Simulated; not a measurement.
# Te_F in LiF (Fm-3m), charge +1, part 2 of 2

Wanted: the geometry of Te_F at charge +1 in LiF (Fm-3m), and the states that it brings. We take a cell of 54 host atoms with 1 F taken out and 1 Te put in.

Plane-wave PAW DFT, PBEsol; relaxation and single points of a defect supercell at fixed charge in a uniform background.

So far: The starting structure; Relaxing the atoms, PBEsol.

## (3) Single point

Level of this step: plane-wave PAW DFT, PBEsol; single point of a charged defect supercell on the structure relaxed with PBEsol; PAW set soft_1.

Defect states can disperse in a cell of this size, so the energy is taken again at a 2×2×2 shifted mesh, on the relaxed structure. This run also reports how far each state near the gap is spread, and the spin density at the nuclei.

The sampling is now a 2×2×2 shifted mesh.

Input file qp1_M2.point/input.yaml:

```yaml
crystal:
  checkpoint: "../qp1_M2.relax.run"
  host: checkpoint
total_charge: 1
basis:
  ecutwfc: 420
  xc_grid: 2
hamiltonian:
  xc: pbesol
  pseudopotentials: { kind: paw, paw: { folder: soft_1 }, xc_functional: pbe }
kpoints:
  mp_grid: { grid: [2, 2, 2], shift: [0.5, 0.5, 0.5] }
magnetization:
  spin_polarized: true
  initial_magnetization: 2
  spin_locking: { lock_magnetization: hard }
scf:
  occupations: { method: fermi_dirac, width: 0.01 }
  max_iter: 100
output:
  forces: true
  eigenvalues: true
  charged_corrections:
    epsilon: 2.09
    static_epsilon: 9.46
    defect_position: [0.5, 0.5, 0.5]
  eigenstates: { localisation: true }
  populations: true
  efg: {}
checkpoint:
  read: "../qp1_M2.relax.run"
  write: "../qp1_M2.point.run"
  compress: false
  write_wavefunctions: false
  write_every: 100000
```

Run with:

```
> dft run input.yaml --threads 4 --pin off --max-ram 7536MiB --backend cpu --events-out ev --progress --plain --runs-dir out
```

Numbers of over 12 decimals in the logs are rounded to 6 here.

What it wrote:

```text
[...]
crystal.checkpoint: the structure is that of <dir>, a `relax` run, at its step 9: its result, under pbesol at a charge of 1 e; 54 atoms read, 0 with a starting moment; crystal.structure_sha256 for this input is
Te: output.efg is read without spin–orbit coupling, which moves field gradients at and beside such atoms by some per cent and up to a factor of two; PAW files take it under magnetization.noncollinear and magnetization.spin_orbit
[...]
Crystal: 54 atoms, lattice volume = 434.138 Å³
Basis set: ecut = 420 eV, 8441 PW (Γ), exchange–correlation on 120×120×120 points (8 copies of the dense FFT grid, shifted against one another)
Bands: 194, of which v1, the nominal top of the filled ones, is band 139 counted from 1 (138 counted from 0)
Symmetry: 1 space group operations
[...]
k-points: 4 of 8 (time reversal used)
[...]
Stability of the state it starts from, as read at its close in the collinear treatment: not read negative (Ritz values of 1 − χ₀K, real part plus size of imaginary part, from 1.0 to 1.2, by its mixing steps under no symmetry); [...]
Starting moments: Σ|m| = 2 μB on 54 of 54 sites; this step starts from the density that it was given
[...]
iter 1 solved again at ethr=1.43e-6 eV; its pass at ethr=3.10e-3 eV (dr2=3.98e-3 eV) is discarded
[...]
SCF iter   7: F=-33275.215569 eV  HF=-33275.215569 eV  |F-HF|=8.15e-10  |Δ(HF+E_count)|=   1.14e-8  Δρ=7.75e-7 (↑7.75e-7 ↓6.39e-7)  dr2=5.14e-9  dr2_m=2.98e-10  M=2.000 μB ∫|m|=2.070 μB  ethr=1.80e-11  ⟨swp⟩=3.6  Hψ=3603  notcnv=0
SCF 1 converged in 7 iterations: F = -33275.215569 eV  dr2 = 5.14e-9
[...]
SCF converged after 7 iterations
[...]
Magnetization: 2.0000 μB (140.0000 up, 138.0000 down)
Absolute magnetization: 2.0663 μB (∫|ρ↑−ρ↓|, with the PAW one-centre terms)
[...]
Per-site moments (μB) at R_I (Å): [(3.2498174290936866e-5, 0.788085), (0.00101887, 0.818679), (0.000821165, 0.817777), [... 51 left out ...]
Free energy (F): -33275.215569 eV
[...]
Internal energy: -33275.215569 eV  (E = F + TS)
E sigma→0 (E₀):  -33275.215569 eV
Fermi energy:    5.282807 (↑ 7.999685, ↓ 5.282807) eV
[...]
--- Forces (eV/Å), atoms counted from 1 ---
  atom   1  Li     0.00045838     0.00068402     0.00103237
  atom   2  F     -0.00201792     0.00023799    -0.00028676
  [... 21 atoms left out ...]
  atom  24  F      0.00067714    -0.04338879     0.04628146
  [... 3 atoms left out ...]
  atom  28  Te    -0.00519745     0.00272985    -0.00644727
  atom  29  Li     0.01136126     0.00580172    -0.00969445
  [... 3 atoms left out ...]
  atom  33  Li     0.01021178    -0.00898755     0.00333451
  [... 1 atom left out ...]
  atom  35  Li     0.00823405    -0.00177534    -0.00821843
  [... 4 atoms left out ...]
  atom  40  F      0.04689610    -0.04495494    -0.00262354
  [... 3 atoms left out ...]
  atom  44  F      0.04057123    -0.00143661    -0.03588878
  atom  45  Li    -0.00871339     0.00994992     0.01032820
  [... 1 atom left out ...]
  atom  47  Li    -0.00767689     0.00088151    -0.00450918
  [... 3 atoms left out ...]
  atom  51  Li    -0.00962539     0.00098626     0.01190930
  [... 3 atoms left out ...]
  max |Σ_I F_I| component: 1.91e-6 eV/Å
--- PAW observables at the nuclei: V_zz in 10²¹ V/m², potentials from the cell's mean, atoms counted from 1 ---
  [... 46 lines on atoms farther from the defect left out ...]
  atom  24  F  V_zz =    -1.280950   η = 0.6735   by run symmetry: allowed
            electrostatic potential = -735.582477 V   contact ρ = 3115.747397 e/Å³   contact ρ_s (e/Å³): all electrons +0.472892, valence +0.603125
  [... 6 lines on atoms farther from the defect left out ...]
  atom  28  Te V_zz =  -110.272054   η = 0.0015   by run symmetry: allowed
[...]
atom  29  Li V_zz =    -0.109025   η = 0.7614   by run symmetry: allowed
[...]
atom  33  Li V_zz =    -0.087598   η = 0.6373   by run symmetry: allowed
[...]
atom  35  Li V_zz =    -0.088270   η = 0.6025   by run symmetry: allowed
[...]
atom  40  F  V_zz =    -1.270731   η = 0.6578   by run symmetry: allowed
[...]
atom  44  F  V_zz =    -1.253177   η = 0.5315   by run symmetry: allowed
[...]
atom  45  Li V_zz =    -0.105283   η = 0.7241   by run symmetry: allowed
[...]
atom  47  Li V_zz =    -0.114006   η = 0.8114   by run symmetry: allowed
[...]
atom  51  Li V_zz =    -0.087477   η = 0.6061   by run symmetry: allowed
[...]
--- Charged-cell corrections in eV (Makov–Payne, q = +1.000 e, ε = 2.090 of the electrons, 9.460 with the ions) ---
[...]
E_corr1          = +1.314032  (monopole, q²α_M/2εL)
  F Makov-Payne    = n/a  (the rows are of the electrons' constant alone; dft place-levels tells what screens the charge)
[...]
--- Band table (eV; the first three rows and the last of 8) ---
[...]
[... further k-points left out ...]
--- Löwdin populations: 54 sites ---
  site symbol       q [e]    m [muB]
     0     Li      2.2164     0.0003
     1      F      7.7160     0.0013
  [... 21 atoms left out ...]
    23      F      7.6850     0.0548
  [... 3 atoms left out ...]
    27     Te     15.9158     1.5389
    28     Li      2.2427     0.0068
  [... 3 atoms left out ...]
    32     Li      2.2420     0.0073
  [... 1 atom left out ...]
    34     Li      2.2424     0.0072
  [... 4 atoms left out ...]
    39      F      7.6855     0.0540
  [... 3 atoms left out ...]
    43      F      7.6872     0.0510
    44     Li      2.2426     0.0068
  [... 1 atom left out ...]
    46     Li      2.2428     0.0066
  [... 3 atoms left out ...]
    50     Li      2.2423     0.0072
  [... 3 atoms left out ...]
  spilling = 0.005811 (of n_electrons = 278.000000)
```

Wall time 68 s (4 threads of Arm Neoverse V1, shared host); peak memory 2 GiB.

In the SCF lines HF is the Harris–Foulkes energy and dr2 the Hartree energy of the density residual, in eV; the loop may stop once dr2 is under the threshold and the program's other checks hold. Hψ counts applications of the Hamiltonian.

Under PBEsol at a 2×2×2 shifted mesh the largest force component on this structure is 0.05 eV/Å.

From eigenstates.tsv, first k-point; energies on the run's zero. The participation number counts the atoms that a state is spread over, of 54; bands count from 0.

```csv
spin,band,energy (eV),occupation,participation,largest share on,share
down,132,1.616,1.00,18.5,F48,0.07
down,133,1.660,1.00,20.8,F30,0.07
down,134,1.660,1.00,20.7,F46,0.08
down,135,1.687,1.00,19.1,F2,0.10
down,136,1.688,1.00,19.8,F54,0.10
down,137,5.072,1.00,3.9,Te28,0.49
down,138,5.702,0.00,3.7,Te28,0.50
down,139,5.708,0.00,3.7,Te28,0.50
down,140,11.383,0.00,52.3,Li7,0.02
down,141,12.109,0.00,44.6,Te28,0.04
down,142,12.323,0.00,41.3,Te28,0.04
up,134,1.628,1.00,12.3,F2,0.14
up,135,1.666,1.00,20.3,F48,0.08
up,136,1.667,1.00,20.5,F20,0.08
up,137,4.594,1.00,4.0,Te28,0.47
up,138,4.601,1.00,4.0,Te28,0.47
up,139,4.610,1.00,4.1,Te28,0.48
up,140,11.367,0.00,52.3,Li7,0.02
up,141,12.036,0.00,43.1,Te28,0.05
up,142,12.155,0.00,35.5,Te28,0.07
up,143,12.156,0.00,35.7,Te28,0.07
up,144,12.382,0.00,45.4,Li27,0.03
```

Under PBEsol at the first k-point of a 2×2×2 shifted mesh, the highest filled state is spin down, spread over 4 of 54 atoms, and the lowest empty one, 0.63 eV above it, is spin down, spread over 4 of 54 atoms.

Valence electrons by atom (Löwdin), nearest atoms first, with the excess over far atoms of the same element, which can also hold differences between inequivalent host sites (the log counts sites from 0):

| atom | distance from the centre (Å) | electrons | excess |
| --- | --- | --- | --- |
| Te28 | 0.02 | 15.916 | - |
| Li33 | 2.39 | 2.242 | 0.025 |
| Li51 | 2.39 | 2.242 | 0.026 |
| Li45 | 2.40 | 2.243 | 0.026 |
| Li35 | 2.40 | 2.242 | 0.026 |
| Li29 | 2.40 | 2.243 | 0.026 |
| Li47 | 2.41 | 2.243 | 0.026 |
| F44 | 2.84 | 7.687 | -0.030 |

The largest moments in the atoms' spheres: Te28 0.57, F24 0.06, F40 0.06, F12 0.05, F44 0.05, F16 0.05 μB.

Isotropic hyperfine couplings from the contact spin densities (Fermi contact term with core polarisation, no dipolar part), the largest:

| atom | isotope | distance from the centre (Å) | contact spin density (e/Å³) | A (MHz) |
| --- | --- | --- | --- | --- |
| Te28 | 125Te | 0.02 | -2.27 | 239.2 |
| F24 | 19F | 2.85 | 0.473 | 147.4 |
| F40 | 19F | 2.84 | 0.467 | 145.6 |
| F12 | 19F | 2.85 | 0.444 | 138.5 |
| F44 | 19F | 2.84 | 0.441 | 137.3 |
| F16 | 19F | 2.85 | 0.418 | 130.3 |
| F32 | 19F | 2.85 | 0.410 | 127.9 |
| F46 | 19F | 2.94 | 0.0715 | 22.3 |
| F34 | 19F | 2.94 | 0.0711 | 22.2 |
| F10 | 19F | 2.94 | 0.0709 | 22.1 |

From the caveats of place-levels on the PBEsol run of this state at a 2×2×2 shifted mesh, each cut to its opening words:

- charge +1 (2 μB): its alignment with the host at atomic sites is doubtful: the cell is too small to show whether the defect's potential has decayed: take a larger one

## (4) Results

```
charge                                                                 : +1
total moment                                                           : 2.00 μB, locked in the input
energy gained in the first finished relaxation of this state as set up : 7.27 eV, from the randomly displaced start
largest displacement from the ideal sites                              : 0.45 Å
neighbours of Te28                                                     : Li 2.39, Li 2.39, Li 2.39, Li 2.40, Li 2.40, Li 2.41 Å
correction by place-levels, image charge and alignment (PBEsol)        : 1.10 eV
move of Te28 off its site                                              : 0.03 Å
highest filled state at the first k-point                              : spin down, spread over 4 of 54 atoms
lowest empty state at the first k-point                                : 0.63 eV above it, spin down, spread over 4 of 54 atoms
largest contact hyperfine coupling                                     : 239 MHz (125Te, Te28)
```

What this shows: At charge +1 the cell relaxes by 7.27 eV from its start (a figure that depends in part on that start) in its first finished relaxation; after the last one (PBEsol) atoms stand up to 0.45 Å from the ideal sites; at the first k-point the highest filled state is spread over 4 of 54 atoms and the lowest empty one lies 0.63 eV above it. place-levels (PBEsol) holds charge +1 at 2 μB (lowest) and 0 μB (0.01 eV over the lowest), and puts (+1/0) at 3.53 eV above the valence top, with a gap of 9.06 eV. The energy fell by 7.274 eV from the randomly displaced start; against the sites as typed, Li47 ends farthest off, by 0.45 Å, once the mean shift is taken out. Against a neutral run at the same places, place-levels reads the difference in charge as narrow (1.06 Å where it is widest against the cell, wide from 1.20 Å); the carrier so read can be that of either run. Limits: the images are only 8.5 Å apart; PBEsol makes the gap too small and tends to spread out bound carriers; spin–orbit coupling, which can matter with heavy atoms, is left out.

[Logs are printed without paths, hosts, clocks, repeated set-up lines and the standing remarks that a program may print on its own settings, such as how far it seeks lower states.]

[Hosts, paths, dates, database ids (printed as entryN), source tags and the programs' standing remarks are cut or masked in the printed files.]

[A defect's name tells the site on which it was built; relaxed atoms can leave that site.]

[For some hosts the program warned that the k-mesh of the response run may be too coarse for force constants and the static dielectric constant; such warnings are not shown here.]
